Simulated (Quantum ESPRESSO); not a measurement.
# Angle-resolved view of the (111) face of fcc Pb (6-atom slab)

Wanted: the bands by layer, the work function or ionisation potential, and valence spectra of the (111) face of fcc Pb (6-atom slab). Spin–orbit coupling is left out of the bands unless a step names it.

Method: DFT, PBEsol, plane waves, ultrasoft GBRV pseudopotentials, scalar-relativistic, in Quantum ESPRESSO 7.5.

## (1) Starting point

The structure is cubic, space group Fm-3m (No. 225). The conventional cell has a = 4.950 Å, b = 4.950 Å, c = 4.950 Å, α = 90.00°, β = 90.00°, γ = 90.00°. Nearest to Pb lie 12 Pb at 3.50 Å.

## (2) The crystal that the slab is cut from

The crystal itself, as given and without relaxation, is the reference for what the surface changes.

File scf.in:

```
&control
  calculation = 'scf'
  prefix = 'pes'
  outdir = './tmp'
  pseudo_dir = './pp'
  tprnfor = .true.
  tstress = .true.
/
&system
  ibrav = 0
  nat = 1
  ntyp = 1
  ecutwfc = 40.0
  ecutrho = 200.0
  occupations = 'smearing'
  nbnd = 11
  smearing = 'fd'
  degauss = 0.00367
/
&electrons
  conv_thr = 6e-09
  mixing_beta = 0.5
  electron_maxstep = 120
/
ATOMIC_SPECIES
Pb 207.2000 pb_pbesol_v1.uspp.F.UPF
CELL_PARAMETERS angstrom
 0.000000000 2.475020000 2.475020000
 2.475020000 0.000000000 2.475020000
 2.475020000 2.475020000 0.000000000
ATOMIC_POSITIONS crystal
Pb 0.000000000 0.000000000 0.000000000
K_POINTS automatic
8 8 8 0 0 0
```

On the command line:

```sh
OMP_NUM_THREADS=1 mpirun -n 4 pw.x -nk 4 -in scf.in > scf.out
```

Output:

```text
Program PWSCF v.7.5 starts

     This program is part of the open-source Quantum ESPRESSO suite
     for quantum simulation of materials; please cite
         "P. Giannozzi et al., J. Phys.:Condens. Matter 21 395502 (2009);
         "P. Giannozzi et al., J. Phys.:Condens. Matter 29 465901 (2017);
         "P. Giannozzi et al., J. Chem. Phys. 152 154105 (2020);
          URL
     in publications or presentations arising from this work. More details at

     Parallel version (MPI & OpenMP), running on       4 processor cores
     Number of MPI processes:                 4
     Threads/MPI process:                     1

     MPI processes distributed on     1 nodes
     171599 MiB available memory on the printing compute node when the environment starts

     Current dimensions of program PWSCF are:
     Max number of different atomic species (ntypx) = 10
     Max number of k-points (npk) =  40000
     Max angular momentum in pseudopotentials (lmaxx) =  4
     Message from routine setup:
     using ibrav=0 with symmetry is DISCOURAGED, use correct ibrav instead

     K-points division:     npool     =       4
     Subspace diagonalization in iterative solution of the eigenvalue problem:
     a serial algorithm will be used

     G-vector sticks info
     --------------------
     sticks:   dense  smooth     PW     G-vecs:    dense   smooth      PW
     Sum         595     475    151                 9841     6879    1243

     Using Slab Decomposition

     bravais-lattice index     =            0
     lattice parameter (alat)  =       6.6144  a.u.
     unit-cell volume          =     204.6269 (a.u.)^3
     number of atoms/cell      =            1
     number of atomic types    =            1
     number of electrons       =        14.00
     number of Kohn-Sham states=           11
     kinetic-energy cutoff     =      40.0000  Ry
     charge density cutoff     =     200.0000  Ry
     scf convergence threshold =      6.0E-09
     mixing beta               =       0.5000
     number of iterations used =            8  plain     mixing
     Exchange-correlation= SLA  PW   PSX  PSC
                           (   1   4  10   8   0   0   0)

     celldm(1)=   6.614432  celldm(2)=   0.000000  celldm(3)=   0.000000
     celldm(4)=   0.000000  celldm(5)=   0.000000  celldm(6)=   0.000000

     crystal axes: (cart. coord. in units of alat)
               a(1) = (   0.000000   0.707107   0.707107 )
               a(2) = (   0.707107   0.000000   0.707107 )
               a(3) = (   0.707107   0.707107   0.000000 )

     reciprocal axes: (cart. coord. in units 2 pi/alat)
               b(1) = ( -0.707107  0.707107  0.707107 )
               b(2) = (  0.707107 -0.707107  0.707107 )
               b(3) = (  0.707107  0.707107 -0.707107 )

     PseudoPot. # 1 for Pb read from file:
     ./pp/pb_pbesol_v1.uspp.F.UPF
     Pseudo is Ultrasoft + core correction, Zval = 14.0
     Generated by new atomic code, or converted to UPF format
     Using radial grid of  899 points,  6 beta functions with:
                l(1) =   0
                l(2) =   0
                l(3) =   1
                l(4) =   1
                l(5) =   2
                l(6) =   2
     Q(r) pseudized with  6 coefficients,  rinner =    1.000   1.000   1.000
                                                       1.000   1.000

     atomic species   valence    mass     pseudopotential
     Pb               14.00   207.20000     Pb( 1.00)

     48 Sym. Ops., with inversion, found

   Cartesian axes

     site n.     atom                  positions (alat units)
         1        Pb     tau(   1) = (   0.0000000   0.0000000   0.0000000  )

     number of k points=    29  Fermi-Dirac smearing, width (Ry)=  0.0037
                       cart. coord. in units 2pi/alat
        k(    1) = (   0.0000000   0.0000000   0.0000000), wk =   0.0039062
        k(    2) = (   0.0883883   0.0883883  -0.0883883), wk =   0.0312500
        k(    3) = (   0.1767767   0.1767767  -0.1767767), wk =   0.0312500
        k(    4) = (   0.2651650   0.2651650  -0.2651650), wk =   0.0312500
        k(    5) = (  -0.3535534  -0.3535534   0.3535534), wk =   0.0156250
        k(    6) = (   0.1767767   0.0000000   0.0000000), wk =   0.0234375
        k(    7) = (   0.2651650   0.0883883  -0.0883883), wk =   0.0937500
        k(    8) = (   0.3535534   0.1767767  -0.1767767), wk =   0.0937500
        k(    9) = (  -0.2651650  -0.4419417   0.4419417), wk =   0.0937500
        k(   10) = (  -0.1767767  -0.3535534   0.3535534), wk =   0.0937500
        k(   11) = (  -0.0883883  -0.2651650   0.2651650), wk =   0.0937500
        k(   12) = (   0.0000000  -0.1767767   0.1767767), wk =   0.0468750
        k(   13) = (   0.3535534   0.0000000   0.0000000), wk =   0.0234375
        k(   14) = (   0.4419417   0.0883883  -0.0883883), wk =   0.0937500
        k(   15) = (  -0.1767767  -0.5303301   0.5303301), wk =   0.0937500
        k(   16) = (  -0.0883883  -0.4419417   0.4419417), wk =   0.0937500
[...]
k(   22) = (   0.3535534   0.1767767   0.0000000), wk =   0.0937500
        k(   23) = (  -0.2651650  -0.4419417   0.6187184), wk =   0.1875000
        k(   24) = (  -0.1767767  -0.3535534   0.5303301), wk =   0.0937500
        k(   25) = (  -0.1767767  -0.5303301   0.7071068), wk =   0.0937500
        k(   26) = (  -0.0883883  -0.4419417   0.6187184), wk =   0.1875000
        k(   27) = (   0.0000000  -0.3535534   0.5303301), wk =   0.0937500
        k(   28) = (  -0.7071068   0.1767767  -0.0000000), wk =   0.0468750
        k(   29) = (  -0.7071068   0.3535534   0.0000000), wk =   0.0234375

     Dense  grid:     9841 G-vectors     FFT dimensions: (  30,  30,  30)

     Smooth grid:     6879 G-vectors     FFT dimensions: (  27,  27,  27)

     Estimated max dynamical RAM per process >      16.22 MB

     Estimated total dynamical RAM >      57.68 MB

     Check: negative core charge=   -0.000009

     Initial potential from superposition of free atoms

     starting charge      13.9979, renormalised to      14.0000

     negative rho (up, down):  1.746E-02 0.000E+00
     Starting wfcs are    9 randomized atomic wfcs +    2 random wfcs

     total cpu time spent up to now is        0.7 secs

     per-process dynamical memory:    12.8 Mb

     Self-consistent Calculation

     iteration #  1     ecut=    40.00 Ry     beta= 0.50
     Davidson diagonalization with overlap
     ethr =  1.00E-02,  avg # of iterations =  3.8

     Threshold (ethr) on eigenvalues was too large:
     Diagonalizing with lowered threshold

     Davidson diagonalization with overlap
[...]
estimated scf accuracy    <       0.00263970 Ry

     iteration #  2     ecut=    40.00 Ry     beta= 0.50
     Davidson diagonalization with overlap
     ethr =  1.89E-05,  avg # of iterations =  2.1

     negative rho (up, down):  1.759E-02 0.000E+00

     total cpu time spent up to now is        1.1 secs

     total energy              =    -163.89032844 Ry
     estimated scf accuracy    <       0.00017209 Ry

     iteration #  3     ecut=    40.00 Ry     beta= 0.50
     Davidson diagonalization with overlap
     ethr =  1.23E-06,  avg # of iterations =  8.6

     negative rho (up, down):  1.777E-02 0.000E+00

     total cpu time spent up to now is        1.3 secs

     total energy              =    -163.89036073 Ry
     estimated scf accuracy    <       0.00002239 Ry

     iteration #  4     ecut=    40.00 Ry     beta= 0.50
     Davidson diagonalization with overlap
     ethr =  1.60E-07,  avg # of iterations =  4.2

     negative rho (up, down):  1.781E-02 0.000E+00

     total cpu time spent up to now is        1.4 secs

     total energy              =    -163.89036672 Ry
     estimated scf accuracy    <       0.00000019 Ry

     iteration #  5     ecut=    40.00 Ry     beta= 0.50
     Davidson diagonalization with overlap
     ethr =  1.33E-09,  avg # of iterations =  4.4

     negative rho (up, down):  1.782E-02 0.000E+00

     total cpu time spent up to now is        1.6 secs

     total energy              =    -163.89036698 Ry
     estimated scf accuracy    <       0.00000002 Ry

     iteration #  6     ecut=    40.00 Ry     beta= 0.50
     Davidson diagonalization with overlap
     ethr =  1.29E-10,  avg # of iterations =  3.1

     negative rho (up, down):  1.782E-02 0.000E+00

     total cpu time spent up to now is        1.7 secs

     End of self-consistent calculation

          k = 0.0000 0.0000 0.0000 (   893 PWs)   bands (ev):

    -5.8943  -5.8943  -5.8943  -5.7534  -5.7534  -0.6588  18.5122  18.5122
    18.5123  18.8872  20.8996

          k = 0.0884 0.0884-0.0884 (   893 PWs)   bands (ev):

    -5.8952  -5.8742  -5.8742  -5.7529  -5.7529  -0.3578  15.7070  18.1639
    18.1639  18.8967  20.4427

          k = 0.1768 0.1768-0.1768 (   881 PWs)   bands (ev):

    -5.9029  -5.8585  -5.8585  -5.7178  -5.7178   0.5401  11.8484  17.4753
    17.4753  18.8925  20.1015

          k = 0.2652 0.2652-0.2652 (   869 PWs)   bands (ev):

    -5.9169  -5.8739  -5.8739  -5.6498  -5.6498   1.9328   8.5654  16.8974
    16.8974  18.8905  20.0898

          k =-0.3536-0.3536 0.3536 (   862 PWs)   bands (ev):

    -5.9242  -5.8835  -5.8835  -5.6180  -5.6180   2.9707   6.8861  16.6768
    16.6769  18.8913  20.3555

          k = 0.1768 0.0000 0.0000 (   889 PWs)   bands (ev):

    -5.9186  -5.8512  -5.8512  -5.7795  -5.7354  -0.2577  16.4991  17.1023
    17.1023  18.9091  19.8847

          k = 0.2652 0.0884-0.0884 (   873 PWs)   bands (ev):

    -5.9285  -5.8329  -5.8194  -5.7769  -5.7021   0.4417  13.1756  16.1982
    16.6162  18.9099  19.9624

          k = 0.3536 0.1768-0.1768 (   876 PWs)   bands (ev):

    -5.9245  -5.8571  -5.8279  -5.7185  -5.6408   1.6849   9.7684  15.6082
    15.7459  18.9018  19.2699

          k =-0.2652-0.4419 0.4419 (   869 PWs)   bands (ev):

    -5.9175  -5.8730  -5.8447  -5.6641  -5.6158   3.0218   7.4149  14.7101
    15.8682  18.8942  19.1434

          k =-0.1768-0.3536 0.3536 (   873 PWs)   bands (ev):

    -5.9006  -5.8780  -5.8462  -5.6564  -5.6466   2.6419   8.0089  14.2655
    16.5790  18.9011  19.6181

          k =-0.0884-0.2652 0.2652 (   877 PWs)   bands (ev):

    -5.8937  -5.8633  -5.8309  -5.7384  -5.6737   1.2183  10.8391  14.4174
    17.7004  18.9030  20.6770

          k = 0.0000-0.1768 0.1768 (   887 PWs)   bands (ev):

    -5.8992  -5.8524  -5.8455  -5.7749  -5.7197   0.1429  14.0385  15.5102
    18.5618  18.9027  21.2266

          k = 0.3536 0.0000 0.0000 (   881 PWs)   bands (ev):

    -5.9770  -5.8514  -5.7440  -5.7440  -5.6916   0.9379  13.3538  15.0651
    15.0651  18.7021  18.7443

          k = 0.4419 0.0884-0.0884 (   868 PWs)   bands (ev):

    -5.9844  -5.8812  -5.7315  -5.7001  -5.6365   1.9881  10.9322  13.6754
    14.4580  18.0208  18.9151

          k =-0.1768-0.5303 0.5303 (   866 PWs)   bands (ev):

    -5.9621  -5.8577  -5.7500  -5.7023  -5.6097   3.3089   8.6468  12.1312
    14.5101  17.9357  18.9161

          k =-0.0884-0.4419 0.4419 (   870 PWs)   bands (ev):

    -5.9326  -5.8075  -5.7641  -5.7235  -5.6526   3.5842   8.3297  11.2096
    15.2352  18.3571  18.9196

          k = 0.0000-0.3536 0.3536 (   883 PWs)   bands (ev):

[...]
k = 0.5303-0.0000 0.0000 (   870 PWs)   bands (ev):

[...]
k =-0.0884-0.6187 0.6187 (   873 PWs)   bands (ev):

[...]
k = 0.0000-0.5303 0.5303 (   874 PWs)   bands (ev):

[...]
k =-0.7071 0.0000 0.0000 (   846 PWs)   bands (ev):

[...]
k = 0.3536 0.1768 0.0000 (   866 PWs)   bands (ev):

    -5.9318  -5.8500  -5.7882  -5.7483  -5.6672   1.3196  11.7268  13.5337
    16.1368  18.9082  20.1784

          k =-0.2652-0.4419 0.6187 (   873 PWs)   bands (ev):

    -5.9073  -5.8715  -5.7866  -5.7072  -5.6416   2.6360   9.2486  12.6092
    14.9326  18.9067  19.9665

          k =-0.1768-0.3536 0.5303 (   870 PWs)   bands (ev):

    -5.8977  -5.8783  -5.7716  -5.7125  -5.6252   3.5531   7.8073  12.5015
    14.3794  18.9071  19.8645

          k =-0.1768-0.5303 0.7071 (   880 PWs)   bands (ev):

    -5.9765  -5.9034  -5.7280  -5.6370  -5.6333   3.1053   9.7172  12.1980
    13.1277  18.8633  19.0796

          k =-0.0884-0.4419 0.6187 (   873 PWs)   bands (ev):

    -5.9361  -5.8654  -5.7527  -5.6919  -5.6057   4.1057   8.8372  10.6394
    12.7755  18.9029  19.5983

          k = 0.0000-0.3536 0.5303 (   872 PWs)   bands (ev):

    -5.9055  -5.8295  -5.7869  -5.7088  -5.6363   3.7688   9.2860  10.1987
    13.5545  18.9071  20.1843

          k =-0.7071 0.1768-0.0000 (   876 PWs)   bands (ev):

    -5.9954  -5.9327  -5.6613  -5.6598  -5.5834   4.4312   8.3223  11.7285
    12.0499  18.6366  18.9468

          k =-0.7071 0.3536 0.0000 (   876 PWs)   bands (ev):

    -5.8823  -5.8340  -5.8340  -5.7064  -5.5834   4.4849   9.7248   9.7248
    11.3605  18.9078  21.9475

     the Fermi energy is    11.0577 ev

!    total energy              =    -163.89036699 Ry
     estimated scf accuracy    <          1.0E-09 Ry
     smearing contrib. (-TS)   =      -0.00018129 Ry
     internal energy E=F+TS    =    -163.89018570 Ry

     The total energy is F=E-TS. E is the sum of the following terms:
     one-electron contribution =     -30.95656903 Ry
     hartree contribution      =      26.18790142 Ry
     xc contribution           =     -63.05439799 Ry
     ewald contribution        =     -96.06712011 Ry

     convergence has been achieved in   6 iterations

     negative rho (up, down):  1.782E-02 0.000E+00

     Forces acting on atoms (cartesian axes, Ry/au):

     atom    1 type  1   force =     0.00000000    0.00000000    0.00000000

     Total force =     0.000000     Total SCF correction =     0.000000

     Computing stress (Cartesian axis) and pressure

     negative rho (up, down):  1.782E-02 0.000E+00
          total   stress  (Ry/bohr**3)                   (kbar)     P=       -4.46
  -0.00003032  -0.00000000  -0.00000000           -4.46       -0.00       -0.00
  -0.00000000  -0.00003032  -0.00000000           -0.00       -4.46       -0.00
  -0.00000000  -0.00000000  -0.00003032           -0.00       -0.00       -4.46

     XML data file, charge density, pseudopotentials, collected wavefunctions

     Called by init_run:

     Called by electrons:

     Called by c_bands:

     Called by *egterg:

     Called by h_psi:
                                        0.00s GPU  (     323 calls)

     General routines

     Parallel routines

=------------------------------------------------------------------------------=
   JOB DONE.
=------------------------------------------------------------------------------=
```

The job ended after 2.5 s (4 MPI ranks of Intel Xeon Platinum 8488C (Sapphire Rapids), shared host; 9.3 s of CPU time).

Numbers from this step:

| Quantity | Value |
| --- | --- |
| free energy | -2229.8420 eV |
| Fermi energy | 11.06 eV |
| pressure | -0.446 GPa |

The run ends at a pressure of -0.45 GPa.

[end of part 1 of 5]

[Logs are printed without paths, hosts, clocks, repeated set-up lines and the standing remarks that a program may print on its own settings, such as how far it seeks lower states.]

[Hosts, paths, dates, database ids (printed as entryN), source tags and the programs' standing remarks are cut or masked in the printed files.]

[Maps of the electrostatic potential energy from the unnamed code leave out the sawtooth potential of an applied field or a dipole correction, so their vacuum need not be flat; work functions include it.]
